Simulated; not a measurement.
# Cl_O (−1) in a 80-atom cell of Al2O3 (R-3c)

How does the lattice of Al2O3 (R-3c) respond to Cl_O at charge −1, and which states lie at the filling edge? The model is a cell of 80 host atoms with 1 O taken out and 1 Cl put in.

Main program and level: unnamed code; plane-wave PAW DFT, PBEsol; relaxation and single points of a defect supercell at fixed charge in a uniform background.

### 1. The starting structure

The cell holds 80 atoms: 32 Al, 47 O and 1 Cl. Its edges and angles: a = 10.278 Å, b = 10.278 Å, c = 10.278 Å, α = 55.3°, β = 55.3°, γ = 55.3°. It derives from Al2O3 (space group R-3c). Nearest the centre at fractional (0.625, 0.278, 0.472): Cl49 at 0.00 Å, Al2 at 1.86 Å, Al41 at 1.86 Å, Al53 at 1.97 Å, Al54 at 1.97 Å, O16 at 2.53 Å, O80 at 2.53 Å, O58 at 2.62 Å. The cell carries charge −1.

The host's dielectric constants go in as inputs: (3.29, 3.29, 3.26) for the electrons alone, (9.66, 9.66, 11.75) with the ions, from a response run on this crystal (DFPT, PBEsol) at that run's own cell.

The cell's shortest repeat is 9.5 Å.

### 2. Geometry, PBEsol

Random displacements of about 0.05 Å break the site symmetry at the start, so that the relaxation can reach a distorted minimum if there is one. Forces are taken at one point at (¼, ¼, ¼). The cell holds 1 electron more than the neutral one, with a uniform background that keeps it neutral on the whole.

qm1.relax/input.yaml reads:

```yaml
crystal:
  lattice:
    - [4.77330533, 2.75586912, 8.67524507]
    - [-4.77330533, 2.75586912, 8.67524507]
    - [0.0, -5.51173823, 8.67524507]
  atoms:
    - { symbol: Al, position: [0.3239766, 0.3239766, 0.3239766] }
    - { symbol: Al, position: [0.4260234, 0.4260234, 0.4260234] }
    - { symbol: Al, position: [0.0739766, 0.0739766, 0.0739766] }
    - { symbol: Al, position: [0.1760234, 0.1760234, 0.1760234] }
    - { symbol: O, position: [0.22208415, 0.02791585, 0.375] }
    - { symbol: O, position: [0.47208415, 0.125, 0.27791585] }
    - { symbol: O, position: [0.02791585, 0.375, 0.22208415] }
    - { symbol: O, position: [0.375, 0.22208415, 0.02791585] }
    - { symbol: O, position: [0.125, 0.27791585, 0.47208415] }
    - { symbol: O, position: [0.27791585, 0.47208415, 0.125] }
    - { symbol: Al, position: [0.3239766, 0.3239766, 0.8239766] }
    - { symbol: Al, position: [0.4260234, 0.4260234, 0.9260234] }
    - { symbol: Al, position: [0.0739766, 0.0739766, 0.5739766] }
    - { symbol: Al, position: [0.1760234, 0.1760234, 0.6760234] }
    - { symbol: O, position: [0.22208415, 0.02791585, 0.875] }
    - { symbol: O, position: [0.47208415, 0.125, 0.77791585] }
    - { symbol: O, position: [0.02791585, 0.375, 0.72208415] }
    - { symbol: O, position: [0.375, 0.22208415, 0.52791585] }
    - { symbol: O, position: [0.125, 0.27791585, 0.97208415] }
    - { symbol: O, position: [0.27791585, 0.47208415, 0.625] }
    - { symbol: Al, position: [0.3239766, 0.8239766, 0.3239766] }
    - { symbol: Al, position: [0.4260234, 0.9260234, 0.4260234] }
    - { symbol: Al, position: [0.0739766, 0.5739766, 0.0739766] }
    - { symbol: Al, position: [0.1760234, 0.6760234, 0.1760234] }
    - { symbol: O, position: [0.22208415, 0.52791585, 0.375] }
    - { symbol: O, position: [0.47208415, 0.625, 0.27791585] }
    - { symbol: O, position: [0.02791585, 0.875, 0.22208415] }
    - { symbol: O, position: [0.375, 0.72208415, 0.02791585] }
    - { symbol: O, position: [0.125, 0.77791585, 0.47208415] }
    - { symbol: O, position: [0.27791585, 0.97208415, 0.125] }
    - { symbol: Al, position: [0.3239766, 0.8239766, 0.8239766] }
    - { symbol: Al, position: [0.4260234, 0.9260234, 0.9260234] }
    - { symbol: Al, position: [0.0739766, 0.5739766, 0.5739766] }
    - { symbol: Al, position: [0.1760234, 0.6760234, 0.6760234] }
    - { symbol: O, position: [0.22208415, 0.52791585, 0.875] }
    - { symbol: O, position: [0.47208415, 0.625, 0.77791585] }
    - { symbol: O, position: [0.02791585, 0.875, 0.72208415] }
    - { symbol: O, position: [0.375, 0.72208415, 0.52791585] }
    - { symbol: O, position: [0.125, 0.77791585, 0.97208415] }
    - { symbol: O, position: [0.27791585, 0.97208415, 0.625] }
    - { symbol: Al, position: [0.8239766, 0.3239766, 0.3239766] }
    - { symbol: Al, position: [0.9260234, 0.4260234, 0.4260234] }
    - { symbol: Al, position: [0.5739766, 0.0739766, 0.0739766] }
    - { symbol: Al, position: [0.6760234, 0.1760234, 0.1760234] }
    - { symbol: O, position: [0.72208415, 0.02791585, 0.375] }
    - { symbol: O, position: [0.97208415, 0.125, 0.27791585] }
    - { symbol: O, position: [0.52791585, 0.375, 0.22208415] }
    - { symbol: O, position: [0.875, 0.22208415, 0.02791585] }
    - { symbol: Cl, position: [0.625, 0.27791585, 0.47208415] }
    - { symbol: O, position: [0.77791585, 0.47208415, 0.125] }
    - { symbol: Al, position: [0.8239766, 0.3239766, 0.8239766] }
    - { symbol: Al, position: [0.9260234, 0.4260234, 0.9260234] }
    - { symbol: Al, position: [0.5739766, 0.0739766, 0.5739766] }
    - { symbol: Al, position: [0.6760234, 0.1760234, 0.6760234] }
    - { symbol: O, position: [0.72208415, 0.02791585, 0.875] }
    - { symbol: O, position: [0.97208415, 0.125, 0.77791585] }
    - { symbol: O, position: [0.52791585, 0.375, 0.72208415] }
    - { symbol: O, position: [0.875, 0.22208415, 0.52791585] }
    - { symbol: O, position: [0.625, 0.27791585, 0.97208415] }
    - { symbol: O, position: [0.77791585, 0.47208415, 0.625] }
    - { symbol: Al, position: [0.8239766, 0.8239766, 0.3239766] }
    - { symbol: Al, position: [0.9260234, 0.9260234, 0.4260234] }
    - { symbol: Al, position: [0.5739766, 0.5739766, 0.0739766] }
    - { symbol: Al, position: [0.6760234, 0.6760234, 0.1760234] }
    - { symbol: O, position: [0.72208415, 0.52791585, 0.375] }
    - { symbol: O, position: [0.97208415, 0.625, 0.27791585] }
    - { symbol: O, position: [0.52791585, 0.875, 0.22208415] }
    - { symbol: O, position: [0.875, 0.72208415, 0.02791585] }
    - { symbol: O, position: [0.625, 0.77791585, 0.47208415] }
    - { symbol: O, position: [0.77791585, 0.97208415, 0.125] }
    - { symbol: Al, position: [0.8239766, 0.8239766, 0.8239766] }
    - { symbol: Al, position: [0.9260234, 0.9260234, 0.9260234] }
    - { symbol: Al, position: [0.5739766, 0.5739766, 0.5739766] }
    - { symbol: Al, position: [0.6760234, 0.6760234, 0.6760234] }
    - { symbol: O, position: [0.72208415, 0.52791585, 0.875] }
    - { symbol: O, position: [0.97208415, 0.625, 0.77791585] }
    - { symbol: O, position: [0.52791585, 0.875, 0.72208415] }
    - { symbol: O, position: [0.875, 0.72208415, 0.52791585] }
    - { symbol: O, position: [0.625, 0.77791585, 0.97208415] }
    - { symbol: O, position: [0.77791585, 0.97208415, 0.625] }
  host:
    repeats: [2, 2, 2]
    atoms:
      - { symbol: Al, position: [0.6479532, 0.6479532, 0.6479532] }
      - { symbol: Al, position: [0.8520468, 0.8520468, 0.8520468] }
      # ... 8 more atoms of the perfect host
total_charge: -1
basis:
  ecutwfc: 420
  xc_grid: 2
hamiltonian:
  xc: pbesol
  pseudopotentials: { kind: paw, paw: { folder: soft_1 }, xc_functional: pbe }
kpoints:
  mp_grid: { grid: [1, 1, 1], shift: [0.25, 0.25, 0.25] }
scf:
  occupations: { method: fixed }
  max_iter: 80
output:
  forces: true
  charged_corrections:
    epsilon: [3.29, 3.29, 3.26]
    static_epsilon: [9.66, 9.66, 11.75]
    defect_position: [0.625, 0.277916, 0.472084]
relax:
  f_tol: 0.02
  max_steps: 80
  random_displacement: { amplitude: 0.05, seed: 1314 }
checkpoint:
  write: "../qm1.relax.run"
  compress: false
  write_wavefunctions: true
  write_every: 100000
```

The run is started by

```bash
$ dft run input.yaml --threads 4 --pin off --max-ram 7536MiB --backend cpu --events-out ev --progress --plain --runs-dir out
```

Numbers of over 12 decimals in the logs are rounded to 6 here.

Log:

```text
[... repeated set-up lines and file paths are left out, and long positions are rounded to six places ...]
Engine: dft, aarch64-unknown-linux-gnu
Pseudopotentials: kind: paw
Pseudopotential: Al, paw, valence charge 3, recommended cutoff 420 eV (normal), soft_1/Al.paw
Pseudopotential: O, paw, valence charge 6, recommended cutoff 420 eV (normal), soft_1/O.paw
Pseudopotential: Cl, paw, valence charge 7, recommended cutoff 420 eV (normal), soft_1/Cl.paw
Functional definition: PBEsol
  exchange = pbesol_x
  correlation = pbesol_c
Crystal: 80 atoms, lattice volume = 684.717 Å³
Basis set: ecut = 420 eV, 13355 PW (Γ), exchange–correlation on 144×144×144 points (8 copies of the dense FFT grid, shifted against one another)
Bands: 273, of which v1, the nominal top of the filled ones, is band 193 counted from 1 (192 counted from 0)
Symmetry: 1 space group operations
k-points: 1
Non-local potential: Al, projectors of the file, l = 0: 2, l = 1: 2, l = 2: 1
Non-local potential: O, projectors of the file, l = 0: 2, l = 1: 2, l = 2: 1
Non-local potential: Cl, projectors of the file, l = 0: 2, l = 1: 2, l = 2: 1
PAW form: soft (Blöchl's): semilocal exchange-correlation on the pseudo side does not see the compensation charge
PAW frozen core: Al, regenerated for the run's functional, and the local potential with it (the file was generated under x = pbe(κ = 0.804, μ = 0.219515), c = pbe(β = 0.066725))
PAW frozen core: O, regenerated for the run's functional, and the local potential with it (the file was generated under x = pbe(κ = 0.804, μ = 0.219515), c = pbe(β = 0.066725))
PAW frozen core: Cl, regenerated for the run's functional, and the local potential with it (the file was generated under x = pbe(κ = 0.804, μ = 0.219515), c = pbe(β = 0.066725))
PAW one-centre angular grid: Al, 110 points (default); XC on 64 Gauss nodes
PAW one-centre angular grid: O, 110 points (default); XC on 64 Gauss nodes
PAW one-centre angular grid: Cl, 110 points (default); XC on 64 Gauss nodes
Initial density: superposition of atomic densities (chi_scale 0.1, normalization cell, long waves kept (reshape's long-wave potential 0.08 eV rms))
Initial wavefunctions: pseudopotential atomic-orbital guess
Functional: x = pbesol(κ = 0.804, μ = 0.123457), c = pbesol(β = 0.046)
SCF iter   1: F=—  HF=-44328.324627 eV  |F-HF|=—  |Δ(HF+E_count)|=         —  Δρ=1.13e-1  dr2=8.43e1  ethr=3.10e-3  ⟨swp⟩=6.0  Hψ=848  notcnv=0  defer=77
preconditioner: auto → Resta (q_TF=auto, 2.480 Å⁻¹)  ε∞=3.3  [insulator: Δε(μ)=1.340 eV  Ē_g=18.205 eV  n_scr=174 (ndim 8)  ℏωp=27.9 eV  f_vac=0.000  ε∞_Penn≈3.3]
SCF iter   2: F=—  HF=-44305.908168 eV  |F-HF|=—  |Δ(HF+E_count)|=    2.24e1  Δρ=4.03e-2  dr2=5.78e0  ethr=3.10e-3  ⟨swp⟩=3.0  Hψ=484  notcnv=0  defer=78
SCF iter   3: F=—  HF=-44304.578345 eV  |F-HF|=—  |Δ(HF+E_count)|=    1.33e0  Δρ=1.99e-2  dr2=1.47e0  ethr=1.50e-3  ⟨swp⟩=2.0  Hψ=283  notcnv=0  defer=78
SCF iter   4: F=—  HF=-44304.291293 eV  |F-HF|=—  |Δ(HF+E_count)|=   2.87e-1  Δρ=1.91e-3  dr2=2.04e-2  ethr=3.82e-4  ⟨swp⟩=3.0  Hψ=394  notcnv=0  defer=78
SCF iter   5: F=—  HF=-44304.292959 eV  |F-HF|=—  |Δ(HF+E_count)|=   1.67e-3  Δρ=1.00e-3  dr2=1.05e-2  ethr=5.29e-6  ⟨swp⟩=3.0  Hψ=396  notcnv=0  defer=78
SCF iter   6: F=—  HF=-44304.292985 eV  |F-HF|=—  |Δ(HF+E_count)|=   2.63e-5  Δρ=4.38e-4  dr2=1.99e-3  ethr=2.71e-6  ⟨swp⟩=3.0  Hψ=348  notcnv=0  defer=78
SCF iter   7: F=—  HF=-44304.293349 eV  |F-HF|=—  |Δ(HF+E_count)|=   3.64e-4  Δρ=2.25e-4  dr2=3.17e-4  ethr=5.14e-7  ⟨swp⟩=2.0  Hψ=358  notcnv=0  defer=78
SCF iter   8: F=—  HF=-44304.293342 eV  |F-HF|=—  |Δ(HF+E_count)|=   7.22e-6  Δρ=7.25e-5  dr2=6.71e-5  ethr=8.20e-8  ⟨swp⟩=2.0  Hψ=343  notcnv=0  defer=78
SCF iter   9: F=-44304.293339 eV  HF=-44304.293341 eV  |F-HF|=1.56e-6  |Δ(HF+E_count)|=   1.33e-6  Δρ=2.14e-5  dr2=2.54e-6  ethr=2.59e-9  ⟨swp⟩=3.0  Hψ=815  notcnv=0
SCF 1 converged in 9 iterations: F = -44304.293339 eV  dr2 = 2.54e-6
  greatest PAW one-centre occupation: 0.924 electrons in one spin orbital (limit 2), on the Cl atom at site 48 (counted from 0), in its partial waves of l = 0
relax step   1: F+E_penalty+E_count = -44304.29333904 eV  Δ(F+E_penalty+E_count) = +0.000e0 eV  max|allowed force component| = 7.218e0 eV/Å  Δτ_max = 0.0000 Å  (9 SCF iters, dr2 threshold 1.00e-5 eV, accepted)
[... the SCF cycles and remarks between the steps are left out from here to the last step ...]
relax step   2: F+E_penalty+E_count = -44308.80930972 eV  Δ(F+E_penalty+E_count) = -4.516e0 eV  max|allowed force component| = 2.243e0 eV/Å  Δτ_max = 0.1869 Å  (6 SCF iters, dr2 threshold 1.00e-4 eV, accepted)
relax step   3: F+E_penalty+E_count = -44310.10746156 eV  Δ(F+E_penalty+E_count) = -1.298e0 eV  max|allowed force component| = 1.990e-1 eV/Å  Δτ_max = 0.1374 Å  (5 SCF iters, dr2 threshold 1.00e-4 eV, accepted)
relax step   4: F+E_penalty+E_count = -44310.11781775 eV  Δ(F+E_penalty+E_count) = -1.036e-2 eV  max|allowed force component| = 1.222e-1 eV/Å  Δτ_max = 0.0183 Å  (5 SCF iters, dr2 threshold 2.48e-6 eV, accepted)
relax step   5: F+E_penalty+E_count = -44310.12229870 eV  Δ(F+E_penalty+E_count) = -4.481e-3 eV  max|allowed force component| = 6.292e-3 eV/Å  Δτ_max = 0.0061 Å  (5 SCF iters, dr2 threshold 9.33e-7 eV, accepted)
iter 1 solved again at ethr=2.84e-11 eV; its pass at ethr=3.10e-3 eV (dr2=1.10e-7 eV) is discarded
SCF iter   1: F=—  HF=-44310.122286 eV  |F-HF|=—  |Δ(HF+E_count)|=         —  Δρ=4.29e-6  dr2=1.11e-7  ethr=2.84e-11  ⟨swp⟩=1.0  Hψ=621  notcnv=0  defer=74
SCF iter   2: F=-44310.122299 eV  HF=-44310.122299 eV  |F-HF|=3.34e-9  |Δ(HF+E_count)|=   1.25e-5  Δρ=2.27e-6  dr2=3.38e-8  ethr=2.59e-11  ⟨swp⟩=2.0  Hψ=814  notcnv=0
SCF 6 converged in 2 iterations: F = -44310.122299 eV  dr2 = 3.38e-8
relax step   6: F+E_penalty+E_count = -44310.12229872 eV  Δ(F+E_penalty+E_count) = -2.239e-8 eV  max|allowed force component| = 6.287e-3 eV/Å  Δτ_max = 0.0000 Å  (2 SCF iters, accepted)
NSCF: frozen V_eff on 1 k-points
the band table was solved once a step of the walk had ended and its energy, with any forces and stress, was formed, with the checks that follow a solve (1412 applications of the Hamiltonian). They found nothing against the state; [...]
SCF converged after 2 iterations
Free energy (F): -44310.122299 eV
Harris-Foulkes:  -44310.122299 eV  (|F-HF|=3.34e-9)
Internal energy: -44310.122299 eV  (E = F + TS)
E sigma→0 (E₀):  -44310.122299 eV
Fermi energy:    14.015895 eV
--- Per-component energies (eV) ---
  E_band       = 535.357187
  E_kinetic    = 9128.321090
  E_local      = -15464.245939  (includes V_loc(G=0)·N_el)
  E_nonlocal   = 2815.481749
  E_hartree    = 5857.865263
  E_xc         = -4739.952228
  E_vxc        = -5470.923908  (∫ρ·V_xc dr)
  E_paw        = -22666.569069  (= ΣΔE_a)
  E_vpaw       = -2189.044331  (= ΣTr[D̂ρ^β])
  E_aug_tail   = 0.037175  (compensation charges beyond the density's cutoff)
  E_ewald      = -19243.409755
  E_core_change = 2.349414  (= ΣΔE_core)
  E_smearing   = -0.000000  (= −TS)
  E_closure    = -0.000000  (closes the sum)
  E_deformation_potential = -18.735224  (in the stress; not in F)
  Σ components = -44310.122299   (vs F -44310.122299, Δ=0.00e0)
--- Forces (eV/Å), atoms counted from 1 ---
  atom   1  Al     0.00064176    -0.00176125     0.00079790
  atom   2  Al    -0.00074640     0.00412224     0.00090853
  [... 13 atoms left out ...]
  atom  16  O      0.00092256    -0.00026097    -0.00065877
  [... 1 atom left out ...]
  atom  18  O      0.00097364    -0.00104086    -0.00079385
  [... 22 atoms left out ...]
  atom  41  Al    -0.00325594     0.00184118    -0.00156189
  [... 3 atoms left out ...]
  atom  45  O      0.00064933     0.00029058    -0.00093230
  [... 3 atoms left out ...]
  atom  49  Cl    -0.00476368     0.00628698     0.00026318
  [... 3 atoms left out ...]
  atom  53  Al     0.00008958     0.00044787    -0.00037678
  atom  54  Al     0.00065186     0.00144526     0.00062534
  [... 3 atoms left out ...]
  atom  58  O      0.00114684    -0.00024373     0.00008377
  [... 21 atoms left out ...]
  atom  80  O     -0.00096320    -0.00094661     0.00047550
  max |Σ_I F_I| component: 1.93e-5 eV/Å
--- Charged-cell corrections in eV (Makov–Payne, q = -1.000 e, ε = [9.660, 9.660, 11.750]) ---
  F (periodic)     = -44310.122299  (uncorrected; the corrections below are reported, never added to it)
  E_corr1          = +0.228800  (monopole, q²α_M/2ε̄L, of the cell on which ε is isotropic)
  F Makov-Payne    = -44309.893499  (F + E_corr1; no measured alignment; for a localised charge, not one spread in a band: unchecked)
  no potential alignment in this run, which stands beside a crystal: run the host's input off dft write-host-input, and read the two finished runs by dft place-levels (neither reads a slab, a wire or a sheet, whose cell leaves a vacuum)
--- Band table (eV) ---
  k-point 0: bands = ["-11.4203", "-10.9005", "-10.5168", "-10.4407", [... 265 left out ...] "20.6288", "20.6619", "20.6780", "20.7266"]
--- Relaxed structure (6 steps of the walk, 6 accepted, 0 SCFs on fresh bases) ---
  F+E_penalty+E_count = -44310.12229872 eV   max|allowed force component| = 6.287e-3 eV/Å
  atoms:
    - { symbol: Al, position: [0.320861, 0.320681, 0.320938] }
    - { symbol: Al, position: [0.388496, 0.453154, 0.416812] }
    [... 13 atoms left out ...]
    - { symbol: O, position: [0.473582, 0.122662, 0.776582] }
    [... 1 atom left out ...]
    - { symbol: O, position: [0.370166, 0.225033, 0.527015] }
    [... 22 atoms left out ...]
    - { symbol: Al, position: [0.860806, 0.333529, 0.297165] }
    [... 3 atoms left out ...]
    - { symbol: O, position: [0.717848, 0.029246, 0.378278] }
    [... 3 atoms left out ...]
    - { symbol: Cl, position: [0.624663, 0.294155, 0.456143] }
    [... 3 atoms left out ...]
    - { symbol: Al, position: [0.563494, 0.058838, 0.584110] }
    - { symbol: Al, position: [0.685770, 0.166220, 0.691499] }
    [... 3 atoms left out ...]
    - { symbol: O, position: [0.879105, 0.223325, 0.525314] }
    [... 21 atoms left out ...]
    - { symbol: O, position: [0.775724, 0.973738, 0.627669] }
```

It took 49 s on 4 threads of Arm Neoverse V1, shared host; peak memory 1.4 GiB.

Relaxation path:

| step | energy less that of the first step (eV) | largest force component (eV/Å) |
| --- | --- | --- |
| 1 | 0.0000 | 7.2177 |
| 2 | -4.5160 | 2.2431 |
| 3 | -5.8141 | 0.1990 |
| 4 | -5.8245 | 0.1222 |
| 5 | -5.8290 | 0.0063 |
| 6 | -5.8290 | 0.0063 |

The atoms that moved most (Å, from the sites as typed, ahead of the random displacement, the mean shift of all atoms taken out):

| atom | dx | dy | dz | length |
| --- | --- | --- | --- | --- |
| Al41 | 0.133 | 0.277 | 0.170 | 0.351 |
| Al2 | -0.306 | 0.023 | -0.170 | 0.351 |
| Al53 | 0.025 | -0.125 | -0.134 | 0.185 |
| Al54 | 0.096 | -0.084 | 0.134 | 0.185 |
| Cl49 | -0.076 | 0.133 | 0.000 | 0.153 |
| O7 | 0.103 | 0.076 | 0.083 | 0.153 |
| O25 | -0.117 | -0.051 | -0.083 | 0.153 |
| Al33 | -0.086 | -0.058 | -0.016 | 0.105 |

The largest force component ends at 0.0063 eV/Å, within the tolerance of 0.02 eV/Å. The energy fell by 5.83 eV, counted from the randomly displaced start.

Neighbours of Cl49 at the end:

| atom | distance (Å) |
| --- | --- |
| Al41 | 2.140 |
| Al2 | 2.140 |
| Al53 | 2.268 |
| Al54 | 2.269 |
| O80 | 2.657 |
| O16 | 2.657 |
| O58 | 2.690 |
| O18 | 2.690 |
| O47 | 2.690 |
| O65 | 2.690 |

[end of part 1 of 2]

[Logs are printed without paths, hosts, clocks, repeated set-up lines and the standing remarks that a program may print on its own settings, such as how far it seeks lower states.]

[Hosts, paths, dates, database ids (printed as entryN), source tags and the programs' standing remarks are cut or masked in the printed files.]

[A defect's name tells the site on which it was built; relaxed atoms can leave that site.]

[For some hosts the program warned that the k-mesh of the response run may be too coarse for force constants and the static dielectric constant; such warnings are not shown here.]
